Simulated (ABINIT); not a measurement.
RbCl (Fm-3m): least direct gap against volume

The cell of RbCl (Fm-3m) is scaled evenly and the response computed anew at each volume, on one mesh.

It takes space group Fm-3m (No. 225, cubic). The conventional cell has a = 6.548 Å, b = 6.548 Å, c = 6.548 Å, α = 90.00°, β = 90.00°, γ = 90.00°. Around Rb on site a lie 6 Cl at 3.27 Å. Cl on site b has 6 Rb at 3.27 Å as nearest neighbours.

Method: ABINIT 10.8.3, PBE, independent particles, k-mesh 9×9×9, Lorentzian half width 0.04 eV.

Launch of the response step: `optic optic.abi`. The series took 3.6 min in all, its band step included, on 4 threads of Arm Neoverse V2 (shared host).

```
V/V₀  V (Å³, primitive cell)  least direct gap (eV)
0.94                   65.98                  5.258
0.97                   68.08                      ?
1.00                   70.19                  5.049
1.03                   72.29                  4.954
1.06                   74.40                  4.864
```

For small changes the quantity should be close to linear in ln V.

Working, on the rows shown:

| x = ln(V/V₀) | y = least direct gap |
| --- | --- |
| -0.0618754 | 5.258 |
| 0 | 5.049 |
| 0.0295588 | 4.954 |
| 0.0582689 | 4.864 |

Means: x̄ = 0.0064881, ȳ = 5.0312. Σ(x − x̄)(y − ȳ) = -0.02606, Σ(x − x̄)² = 0.007929. Slope = -0.02606 / 0.007929 = -3.286; intercept = ȳ − slope · x̄ = 5.0526. The line misses the rows shown by at most 0.0036 eV.

Question: Predict the last column of the withheld row from the fit.

Answer: At x = -0.030459 the line gives y = 5.1527 eV. The run gave 5.150 eV, so the interpolation is off by 0.0027 eV, 0.7 % of the range in the table.

Between the rows on either side of x = 0 the slope is (4.954 − 5.15) / (0.029559 − (-0.030459)) = -3.266. That is a volume deformation potential of -3.3 eV: the least direct gap on this mesh widens by 33 meV for each per cent of compression. The cell comes from an older database entry, whose edges can be off by a per cent or so. PBE gaps are as a rule too small. Spin-orbit coupling is left out.

[Logs are printed without paths, hosts, clocks, repeated set-up lines and the standing remarks that a program may print on its own settings, such as how far it seeks lower states.]
